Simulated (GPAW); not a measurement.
Planning a run of GPAW 26.7.0 on MgS (I-4m2). The input:

```python
import json
import numpy as np
from gpaw.mpi import world
from gpaw.response.g0w0 import G0W0

gw = G0W0('full.gpw',
    filename='gw',
    kpts=[0],
    bands=(6, 10),
    ecut=np.float64(166.632),
    integrate_gamma='WS',
    ppa=True,
    ecut_extrapolation=True)
gw.calculate()
res = {mode: {k: v for k, v in r.items() if k != 'sigma_eskwn'}
       for mode, r in gw.all_results.items()}

if world.rank == 0:
    with open('result.json', 'w') as f:
        json.dump(res, f, default=lambda x: x.tolist())
```

```sh
mpirun -n 4 gpaw python run.py
```

The stored states that it reads are on a 4×4×4 mesh. Symmetry: I-4m2, No. 119, tetragonal system. The conventional cell has a = 3.886 Å, b = 3.886 Å, c = 5.666 Å, α = 90.00°, β = 90.00°, γ = 90.00°. Nearest to Mg lie 4 S at 2.40 Å. Nearest to S lie 4 Mg at 2.40 Å. Farther neighbours and most contacts between anions are not listed.

Q: How long will it take on 4 MPI ranks of Arm Neoverse V1, shared host, and how much memory?

It took 75 s; on shared hardware allow 38 s to 2.5 min. Peak host memory was 1.2 GiB.

The screening grows as filled bands × empty bands × pairs of k points, times the square of the screening basis for the matrix.

[Paths, hosts, dates, memory and timing lines, banners, echoed tables and standing remarks are left out of the program output.]

[Logs are printed without paths, hosts, clocks, repeated set-up lines and the standing remarks that a program may print on its own settings, such as how far it seeks lower states.]

[Runs of the session that timed out or met a known fault of the program may be left out.]

[Hosts, paths, dates, database ids (printed as entryN), source tags and the programs' standing remarks are cut or masked in the printed files.]
